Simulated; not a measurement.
Entries from a set of simulations; values are calculated unless marked as measured.

```
BaRh2: which magnetic order is lowest
1.0
     0.00000    3.95741    3.95741
     3.95741    0.00000    3.95741
     3.95741    3.95741    0.00000
Ba Rh
2 4
Direct
  0.50000 0.50000 0.50000
  0.75000 0.75000 0.75000
  0.12500 0.12500 0.62500
  0.12500 0.62500 0.12500
  0.12500 0.12500 0.12500
  0.62500 0.12500 0.12500
# method: PBE; plane-wave spin-polarised DFT, collinear, default PAW files, self-consistent single point (and 1 further level or step)
# program: unnamed code
# settings of one run: cutoff 420 eV, 8×8×8 k-mesh, Fermi-Dirac occupations, smearing width 0.05 eV, start orbitals atoms, PAW set soft 2
# cost: 2 runs, 65 s in all on 4 threads of Intel Xeon Platinum 8375C at 2.90GHz (Ice Lake), shared host (the runs of this entry)
# notes: The program’s warnings: seeded moment not kept. Functional: PBE. The cell is a computed entry of a database, at its computed volume; whether it is the phase that this substance takes at low temperature was not checked, so the results belong to this structure alone.
# lowest state found: non-magnetic
# starts that kept a moment: 0 of 2
```

[Logs and program files are shortened in this print: banners, set-up blocks, solver, clock and traceback lines can be left out without a mark of their own.]

[Logs are printed without paths, hosts, clocks, repeated set-up lines and the standing remarks that a program may print on its own settings, such as how far it seeks lower states.]

[Hosts, paths, dates, database ids (printed as entryN), source tags and the programs' standing remarks are cut or masked in the printed files.]

[Where a cell is said to come from a database of computed structures, the database is the Materials Project.]
